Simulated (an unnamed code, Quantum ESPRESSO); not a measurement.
# Monolayer H-MoSe2: surface electronic structure, part 4 of 6

Wanted: the bands by layer, the work function or ionisation potential, and valence spectra of monolayer H-MoSe2.

What experiments report for this system:
- Band energy, valence band maximum at K minus that at Gamma: 0.44 eV (micro-ARPES; exfoliated monolayer, graphene cap, graphite support; 110 K; Monolayer on graphite with graphene cap; analyzer energy resolution about 50 meV). “Determination of band offsets, hybridization, and exciton binding in 2D semiconductor heterostructures”, 2017, pmc:5298850.
- Spin–orbit splitting, valence band splitting at K: 180 meV (ARPES (earlier work); monolayer MoSe2; rounded literature value quoted for comparison). Quoted in “Electronic Structure, Surface Doping, and Optical Response in Epitaxial WSe2 Thin Films”, 2016, arxiv:1603.06308.
- Band energy, STS feature V4 (band 3 near Gamma), depth below VBM: 1.42 eV (STS dI/dV peak; MBE ~0.8 ML film on epitaxial bilayer graphene; 5 K; STS peak assigned to band 3 by comparison with ARPES, whose printed band 3 value (1.08 eV) does not match). “Observation of giant bandgap renormalization and excitonic effects in a monolayer transition metal dichalcogenide semiconductor”, 2014, arxiv:1404.2331.

The unnamed code and Quantum ESPRESSO 7.5; DFT, PBEsol, plane-wave PAW, default files, scalar-relativistic (the session's first sound run).

So far, gap on the k-mesh (eV): step 2 (relaxing the atoms, PBEsol) 1.59; step 3 (layer-resolved bands, DOS and potential, PBEsol) 1.59; step 4 (with spin–orbit coupling, PBEsol spin-orbit) 1.50.

## (5) The same cell in Quantum ESPRESSO

This step: DFT, PBEsol, plane waves, ultrasoft GBRV pseudopotentials, scalar-relativistic (Quantum ESPRESSO 7.5).

The main run's cell is run in Quantum ESPRESSO, with other potentials, to see which digits hang on the program.

scf.in

```
&control
  calculation = 'scf'
  prefix = 'pes'
  outdir = './tmp'
  pseudo_dir = './pp'
  tprnfor = .true.
/
&system
  ibrav = 0
  nat = 3
  ntyp = 2
  ecutwfc = 40.0
  ecutrho = 200.0
  occupations = 'smearing'
  nbnd = 21
  smearing = 'fd'
  degauss = 0.00147
/
&electrons
  conv_thr = 3e-09
  mixing_beta = 0.3
  electron_maxstep = 120
  mixing_mode = 'local-TF'
/
ATOMIC_SPECIES
Se 78.9710 se_pbesol_v1.uspp.F.UPF
Mo 95.9500 mo_pbesol_v1.uspp.F.UPF
CELL_PARAMETERS angstrom
 3.235761077 -0.000000000 -0.000000000
 -1.617880538 2.802251293 0.000000000
 -0.000000000 0.000000000 18.225535999
ATOMIC_POSITIONS crystal
Se -0.000000000 -0.000000000 0.591648144
Mo 0.333333333 0.666666667 0.499939777
Se -0.000000000 -0.000000000 0.408234745
K_POINTS automatic
12 12 1 0 0 0
```

Run with:

```sh
$ OMP_NUM_THREADS=1 mpirun -n 4 pw.x -nk 4 -in scf.in > scf.out
```

The program printed:

```text
Program PWSCF v.7.5 starts

     This program is part of the open-source Quantum ESPRESSO suite
     for quantum simulation of materials; please cite
         "P. Giannozzi et al., J. Phys.:Condens. Matter 21 395502 (2009);
         "P. Giannozzi et al., J. Phys.:Condens. Matter 29 465901 (2017);
         "P. Giannozzi et al., J. Chem. Phys. 152 154105 (2020);
          URL
     in publications or presentations arising from this work. More details at

     Parallel version (MPI & OpenMP), running on       4 processor cores
     Number of MPI processes:                 4
     Threads/MPI process:                     1

     MPI processes distributed on     1 nodes
     126406 MiB available memory on the printing compute node when the environment starts

     Current dimensions of program PWSCF are:
     Max number of different atomic species (ntypx) = 10
     Max number of k-points (npk) =  40000
     Max angular momentum in pseudopotentials (lmaxx) =  4
     Message from routine setup:
     using ibrav=0 with symmetry is DISCOURAGED, use correct ibrav instead

     K-points division:     npool     =       4
     Subspace diagonalization in iterative solution of the eigenvalue problem:
     a serial algorithm will be used

     G-vector sticks info
     --------------------
     sticks:   dense  smooth     PW     G-vecs:    dense   smooth      PW
     Sum         511     421    121                53261    38299    6473

     Using Slab Decomposition

     bravais-lattice index     =            0
     lattice parameter (alat)  =       6.1147  a.u.
     unit-cell volume          =    1115.2197 (a.u.)^3
     number of atoms/cell      =            3
     number of atomic types    =            2
     number of electrons       =        26.00
     number of Kohn-Sham states=           21
     kinetic-energy cutoff     =      40.0000  Ry
     charge density cutoff     =     200.0000  Ry
     scf convergence threshold =      3.0E-09
     mixing beta               =       0.3000
     number of iterations used =            8  local-TF  mixing
     Exchange-correlation= SLA  PW   PSX  PSC
                           (   1   4  10   8   0   0   0)

     celldm(1)=   6.114702  celldm(2)=   0.000000  celldm(3)=   0.000000
     celldm(4)=   0.000000  celldm(5)=   0.000000  celldm(6)=   0.000000

     crystal axes: (cart. coord. in units of alat)
               a(1) = (   1.000000  -0.000000  -0.000000 )
               a(2) = (  -0.500000   0.866025   0.000000 )
               a(3) = (  -0.000000   0.000000   5.632535 )

     reciprocal axes: (cart. coord. in units 2 pi/alat)
               b(1) = (  1.000000  0.577350  0.000000 )
               b(2) = (  0.000000  1.154701  0.000000 )
               b(3) = (  0.000000  0.000000  0.177540 )

     PseudoPot. # 1 for Se read from file:
     ./pp/se_pbesol_v1.uspp.F.UPF
     Pseudo is Ultrasoft + core correction, Zval =  6.0
     Generated by new atomic code, or converted to UPF format
     Using radial grid of  877 points,  6 beta functions with:
                l(1) =   0
                l(2) =   0
                l(3) =   1
                l(4) =   1
                l(5) =   2
                l(6) =   2
     Q(r) pseudized with  8 coefficients,  rinner =    1.300   1.300   1.300
                                                       1.300   1.300

     PseudoPot. # 2 for Mo read from file:
     ./pp/mo_pbesol_v1.uspp.F.UPF
     Pseudo is Ultrasoft + core correction, Zval = 14.0
     Generated by new atomic code, or converted to UPF format
     Using radial grid of  889 points,  6 beta functions with:
                l(1) =   0
                l(2) =   0
                l(3) =   1
                l(4) =   1
                l(5) =   2
                l(6) =   2
     Q(r) pseudized with  6 coefficients,  rinner =    1.000   1.000   1.000
                                                       1.000   1.000

     atomic species   valence    mass     pseudopotential
     Se                6.00    78.97100     Se( 1.00)
     Mo               14.00    95.95000     Mo( 1.00)

      6 Sym. Ops. (no inversion) found

   Cartesian axes

     site n.     atom                  positions (alat units)
         1        Se     tau(   1) = (   0.0000000   0.0000000   3.3324786  )
         2        Mo     tau(   2) = (  -0.0000000   0.5773503   2.8159281  )
         3        Se     tau(   3) = (   0.0000000   0.0000000   2.2993963  )

     number of k points=    19  Fermi-Dirac smearing, width (Ry)=  0.0015
                       cart. coord. in units 2pi/alat
        k(    1) = (   0.0000000   0.0000000   0.0000000), wk =   0.0138889
        k(    2) = (   0.0000000   0.0962250   0.0000000), wk =   0.0833333
        k(    3) = (   0.0000000   0.1924501   0.0000000), wk =   0.0833333
        k(    4) = (   0.0000000   0.2886751   0.0000000), wk =   0.0833333
        k(    5) = (   0.0000000   0.3849002   0.0000000), wk =   0.0833333
        k(    6) = (   0.0000000   0.4811252   0.0000000), wk =   0.0833333
        k(    7) = (   0.0000000  -0.5773503   0.0000000), wk =   0.0416667
        k(    8) = (   0.0833333   0.1443376   0.0000000), wk =   0.0833333
        k(    9) = (   0.0833333   0.2405626   0.0000000), wk =   0.1666667
        k(   10) = (   0.0833333   0.3367877   0.0000000), wk =   0.1666667
        k(   11) = (   0.0833333   0.4330127   0.0000000), wk =   0.1666667
        k(   12) = (   0.0833333   0.5292377   0.0000000), wk =   0.1666667
        k(   13) = (   0.1666667   0.2886751   0.0000000), wk =   0.0833333
        k(   14) = (   0.1666667   0.3849002   0.0000000), wk =   0.1666667
        k(   15) = (   0.1666667   0.4811252   0.0000000), wk =   0.1666667
        k(   16) = (   0.1666667   0.5773503   0.0000000), wk =   0.0833333
        k(   17) = (   0.2500000   0.4330127   0.0000000), wk =   0.0833333
        k(   18) = (   0.2500000   0.5292377   0.0000000), wk =   0.1666667
        k(   19) = (   0.3333333   0.5773503   0.0000000), wk =   0.0277778

     Dense  grid:    53261 G-vectors     FFT dimensions: (  27,  27, 160)

     Smooth grid:    38299 G-vectors     FFT dimensions: (  25,  25, 144)

     Initial potential from superposition of free atoms

     starting charge      25.9989, renormalised to      26.0000

     negative rho (up, down):  2.284E-03 0.000E+00
     Starting wfcs are   21 randomized atomic wfcs

     Self-consistent Calculation
[...]
Davidson diagonalization with overlap
     ethr =  1.02E-06,  avg # of iterations =  4.1

     negative rho (up, down):  3.164E-03 0.000E+00

     total energy              =    -226.10227411 Ry
     estimated scf accuracy    <       0.00014976 Ry

     iteration # 10     ecut=    40.00 Ry     beta= 0.30
     Davidson diagonalization with overlap
     ethr =  5.76E-07,  avg # of iterations =  4.5

     negative rho (up, down):  2.647E-03 0.000E+00

     total energy              =    -226.10230466 Ry
     estimated scf accuracy    <       0.00002911 Ry

     iteration # 11     ecut=    40.00 Ry     beta= 0.30
     Davidson diagonalization with overlap
     ethr =  1.12E-07,  avg # of iterations =  5.0

     negative rho (up, down):  2.373E-03 0.000E+00

     total energy              =    -226.10231322 Ry
     estimated scf accuracy    <       0.00000812 Ry

     iteration # 12     ecut=    40.00 Ry     beta= 0.30
     Davidson diagonalization with overlap
     ethr =  3.12E-08,  avg # of iterations =  2.8

     negative rho (up, down):  2.376E-03 0.000E+00

     total energy              =    -226.10231568 Ry
     estimated scf accuracy    <       0.00000009 Ry

     iteration # 13     ecut=    40.00 Ry     beta= 0.30
     Davidson diagonalization with overlap
     ethr =  3.44E-10,  avg # of iterations =  4.0

     negative rho (up, down):  2.378E-03 0.000E+00

     total energy              =    -226.10231587 Ry
     estimated scf accuracy    <       0.00000002 Ry

     iteration # 14     ecut=    40.00 Ry     beta= 0.30
     Davidson diagonalization with overlap
     ethr =  8.94E-11,  avg # of iterations =  2.2

     negative rho (up, down):  2.372E-03 0.000E+00

     total energy              =    -226.10231591 Ry
     estimated scf accuracy    <       0.00000001 Ry

     iteration # 15     ecut=    40.00 Ry     beta= 0.30
     Davidson diagonalization with overlap
     ethr =  3.94E-11,  avg # of iterations =  2.0

     negative rho (up, down):  2.372E-03 0.000E+00

     End of self-consistent calculation

          k = 0.0000 0.0000 0.0000 (  4773 PWs)   bands (ev):

   -60.3539 -34.5803 -34.3272 -34.3272 -14.1511 -13.1068  -5.3263  -1.7741
    -1.7741  -1.7250  -0.7274  -0.7274  -0.1290   3.4143   3.4143   3.6653
     3.6653   4.7003   5.1590   5.6756   6.7580

          k = 0.0000 0.0962 0.0000 (  4755 PWs)   bands (ev):

   -60.3519 -34.5757 -34.3491 -34.3322 -14.0471 -13.0492  -5.2000  -2.0364
    -1.9864  -1.6688  -0.8963  -0.6282  -0.1421   3.1072   3.1741   3.5044
     3.5656   4.8697   5.2994   5.9138   7.2121

          k = 0.0000 0.1925 0.0000 (  4749 PWs)   bands (ev):

   -60.3462 -34.5632 -34.4083 -34.3457 -13.7487 -12.8839  -4.8645  -2.6799
    -2.5265  -1.3746  -1.2957  -0.7084  -0.2631   2.4467   2.7977   3.1303
     3.8988   5.2712   5.7014   6.3391   7.8486

          k = 0.0000 0.2887 0.0000 (  4735 PWs)   bands (ev):

   -60.3386 -34.5460 -34.4882 -34.3641 -13.2987 -12.6364  -4.5284  -3.3839
    -3.2013  -1.7459  -1.0964  -0.9605  -0.5805   2.1480   2.7453   2.9981
     4.2190   5.8925   6.3329   6.8801   8.4430

          k = 0.0000 0.3849 0.0000 (  4762 PWs)   bands (ev):

   -60.3309 -34.5672 -34.5288 -34.3824 -12.7798 -12.3566  -4.7890  -3.9264
    -3.6079  -2.1266  -1.4563  -0.7806  -0.5479   2.2952   2.5022   3.4603
     4.4312   6.6837   7.0959   7.5121   7.7413

          k = 0.0000 0.4811 0.0000 (  4782 PWs)   bands (ev):

   -60.3252 -34.6243 -34.5161 -34.3958 -12.3332 -12.1244  -5.3653  -4.4999
    -3.6094  -2.3746  -1.6515  -0.6071  -0.2700   2.4418   2.6206   3.8430
     4.5364   6.4516   7.5245   7.5667   8.3840

          k = 0.0000-0.5774 0.0000 (  4804 PWs)   bands (ev):

   -60.3232 -34.6451 -34.5115 -34.4007 -12.1492 -12.0320  -5.6172  -4.7185
    -3.6346  -2.4602  -1.7093  -0.4430  -0.1796   2.4537   2.8190   3.9757
     4.5664   5.8833   7.7083   7.8891   8.5224

          k = 0.0833 0.1443 0.0000 (  4738 PWs)   bands (ev):

   -60.3480 -34.5672 -34.3885 -34.3425 -13.8458 -12.9376  -4.9666  -2.4776
    -2.3359  -1.4817  -1.3186  -0.5150  -0.2069   2.6299   2.7767   3.1977
     3.8269   5.1451   5.5717   6.2256   7.7306

          k = 0.0833 0.2406 0.0000 (  4744 PWs)   bands (ev):

[...]
4.1583   5.6580   6.0941   6.7133   8.1933

          k = 0.0833 0.3368 0.0000 (  4766 PWs)   bands (ev):

[...]
4.3812   6.3876   6.8153   7.3410   8.4138

          k = 0.0833 0.4330 0.0000 (  4776 PWs)   bands (ev):

[...]
4.4272   7.0304   7.4352   7.5876   8.1037

          k = 0.0833 0.5292 0.0000 (  4772 PWs)   bands (ev):

[...]
4.2854   6.1409   8.1146   8.1724   8.7441

          k = 0.1667 0.2887 0.0000 (  4740 PWs)   bands (ev):

[...]
4.3927   6.2872   6.7177   7.3002   8.8558

          k = 0.1667 0.3849 0.0000 (  4777 PWs)   bands (ev):

[...]
4.5027   7.0983   7.4985   7.9218   8.1345

          k = 0.1667 0.4811 0.0000 (  4776 PWs)   bands (ev):

[...]
4.5318   6.7710   8.1971   8.2831   8.9204

          k = 0.1667 0.5774 0.0000 (  4778 PWs)   bands (ev):

   -60.3214 -34.6191 -34.5075 -34.4504 -12.0197 -11.9428  -5.2282  -4.7914
    -3.5084  -2.7666  -2.0040  -1.6923   0.0924   2.3635   3.1382   3.4294
     4.5311   6.2412   8.7458   8.9288   9.2139

          k = 0.2500 0.4330 0.0000 (  4786 PWs)   bands (ev):

   -60.3232 -34.5865 -34.5115 -34.4611 -12.1913 -12.0261  -4.8129  -4.5045
    -3.2399  -2.9803  -2.6031  -1.3969  -0.0868   2.2675   2.9768   3.0157
     4.6844   7.3060   8.0422   8.2774   8.6172

          k = 0.2500 0.5292 0.0000 (  4786 PWs)   bands (ev):

   -60.3203 -34.5905 -34.5052 -34.4927 -11.9447 -11.8890  -4.8560  -4.8028
    -3.4479  -2.8891  -2.8524  -1.7478   0.1731   2.1926   2.9863   3.3673
     4.8694   6.7316   7.9797   8.9415   9.4238

          k = 0.3333 0.5774 0.0000 (  4806 PWs)   bands (ev):

   -60.3193 -34.5668 -34.5297 -34.5029 -11.8561 -11.8351  -4.9732  -4.4216
    -3.8556  -3.1089  -2.7870  -1.9087   0.3320   2.0191   2.8485   3.6167
     5.0437   7.0646   7.1596   9.3169  10.2493

     the Fermi energy is     1.0192 ev

!    total energy              =    -226.10231590 Ry
     estimated scf accuracy    <          1.1E-10 Ry
     smearing contrib. (-TS)   =      -0.00000000 Ry
     internal energy E=F+TS    =    -226.10231590 Ry

     The total energy is F=E-TS. E is the sum of the following terms:
     one-electron contribution =    -910.68137599 Ry
     hartree contribution      =     457.18201413 Ry
     xc contribution           =     -78.17518182 Ry
     ewald contribution        =     305.57222778 Ry

     convergence has been achieved in  15 iterations

     negative rho (up, down):  2.372E-03 0.000E+00

     Forces acting on atoms (cartesian axes, Ry/au):

     atom    1 type  1   force =     0.00000000    0.00000000    0.00195714
     atom    2 type  2   force =     0.00000000    0.00000000    0.00003052
     atom    3 type  1   force =     0.00000000    0.00000000   -0.00198766

     Total force =     0.002790     Total SCF correction =     0.000005

     XML data file, charge density, pseudopotentials, collected wavefunctions

     Called by init_run:

     Called by electrons:

     Called by c_bands:

     Called by *egterg:

     Called by h_psi:

     General routines

     Parallel routines

=------------------------------------------------------------------------------=
   JOB DONE.
=------------------------------------------------------------------------------=
```

Hardware: 4 MPI ranks of Intel Xeon at 2.70GHz, shared host.

Numbers from this step:

* free energy: -3076.2787 eV
* Fermi energy: 1.019 eV
* gap on the k-mesh: 1.588 eV

## (6) Quantum ESPRESSO: planar potential

pp.x writes the bare plus Hartree potential and average.x takes its planar mean, whose flat part in the vacuum is the vacuum level.

pp.in

```
&inputpp
  prefix = 'pes'
  outdir = './tmp'
  filplot = 'v.dat'
  plot_num = 11
/
```

average.in

```
1
v.dat
1.0
400
3
3.779
```

Run with:

```sh
$ OMP_NUM_THREADS=1 pp.x -in pp.in > pp.out
$ OMP_NUM_THREADS=1 average.x < average.in > average.out
```

The program printed:

```text
[banner, memory and clock lines left out]
Program POST-PROC v.7.5 starts

          URL

     ./tmp/pes.save/

     IMPORTANT: XC functional enforced from input :
     Exchange-correlation= PBESOL
                           (   1   4  10   8   0   0   0)
     Any further DFT definition will be discarded
     Please, verify this is what you really want

     G-vector sticks info

     negative rho (up, down):  2.372E-03 0.000E+00

     Calling punch_plot, plot_num =  11
     Writing data to file  v.dat
     Message from routine chdens:
     namelist plot not found or invalid, exiting
```

This step gave:

```
ionisation potential, upper face                                    : 5.323 eV
upper vacuum level less the lowest empty level (Kohn–Sham affinity) : 3.735 eV
ionisation potential, lower face                                    : 5.323 eV
```

From the valence-band maximum. The planar mean, electrostatic potential by z:

```tsv
z (Å)	planar mean, electrostatic potential (eV)
0	5.32
1	5.32
2	5.32
3	5.32
4	5.32
5	5.28
6	4.58
7	-8.59
8	-7.54
9	-24.9
10	-5.10
11	-14.5
12	3.86
13	5.25
14	5.32
15	5.32
16	5.32
17	5.32
18	5.32
```

[end of part 4 of 6]

[Logs are printed without paths, hosts, clocks, repeated set-up lines and the standing remarks that a program may print on its own settings, such as how far it seeks lower states.]

[Hosts, paths, dates, database ids (printed as entryN), source tags and the programs' standing remarks are cut or masked in the printed files.]

[Maps of the electrostatic potential energy from the unnamed code leave out the sawtooth potential of an applied field or a dipole correction, so their vacuum need not be flat; work functions include it.]
